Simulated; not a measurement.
An input for the program (GaS (layers cut from the bulk crystal)):

```yaml
crystal:
  lattice:
    - [3.546682713, 0.0, 0.0]
    - [-1.7733413565, 3.0715173286, 0.0]
    - [0.0, 0.0, 62.4]
  atoms:
    - { symbol: S, position: [0.7619484633, 0.2380515367, 0.3430951414] }
    - { symbol: Ga, position: [0.0952817967, 0.9047182033, 0.3605899108] }
    - { symbol: Ga, position: [0.0952817967, 0.9047182033, 0.3993450493] }
    - { symbol: S, position: [0.42861513, 0.57138487, 0.4167688374] }
    - { symbol: S, position: [0.0952817967, 0.9047182033, 0.4632250807] }
    - { symbol: Ga, position: [0.42861513, 0.57138487, 0.4806389071] }
    - { symbol: Ga, position: [0.42861513, 0.57138487, 0.5193610929] }
    - { symbol: S, position: [0.7619484633, 0.2380515367, 0.5367749193] }
    - { symbol: S, position: [0.42861513, 0.57138487, 0.5832311626] }
    - { symbol: Ga, position: [0.7619484633, 0.2380515367, 0.6006549507] }
    - { symbol: Ga, position: [0.7619484633, 0.2380515367, 0.6394100892] }
    - { symbol: S, position: [0.0952817967, 0.9047182033, 0.6569048586] }
  periodic: [true, true, false]
kpoints:
  mp_grid: { grid: [6, 6, 1] }
  band_path:
    path:
      - [0.0, 0.0, 0.0]
      - [0.5, 0.0, 0.0]
      - [0.3333333333, 0.3333333333, 0.0]
      - [0.0333333333, 0.0333333333, 0.0]
    npoints: 1
hamiltonian:
  xc: pbesol
  pseudopotentials: { kind: paw_fr, paw: { folder: soft_1 }, xc_functional: pbe }
scf:
  occupations: { method: fixed }
  n_extra_bands: 16
magnetization:
  noncollinear: true
  spin_orbit: true
output:
  eigenvalues: true
  forces: true
  stress: true
```

```sh
dft run input.yaml --threads 4 --pin off --max-ram 17510MiB --backend cpu --events-out ev --progress --plain --runs-dir out
```

**Question.** Estimate wall time and host memory on 4 threads of Arm Neoverse V2, shared host.

It took 1.8 min; on shared hardware allow 55 s to 3.7 min. Peak host memory was 4.8 GiB. The sizes that set the cost: 13163 plane waves a state, 7 irreducible k points and 11 SCF cycles.

[Paths, hosts, dates, memory and timing lines, banners, echoed tables and standing remarks are left out of the program output.]

[Logs are printed without paths, hosts, clocks, repeated set-up lines and the standing remarks that a program may print on its own settings, such as how far it seeks lower states.]

[Runs of the session that timed out or met a known fault of the program may be left out.]

[Cells called generated may have been cut or substituted from an entry of the Crystallography Open Database or the Materials Project.]

[Hosts, paths, dates, database ids (printed as entryN), source tags and the programs' standing remarks are cut or masked in the printed files.]
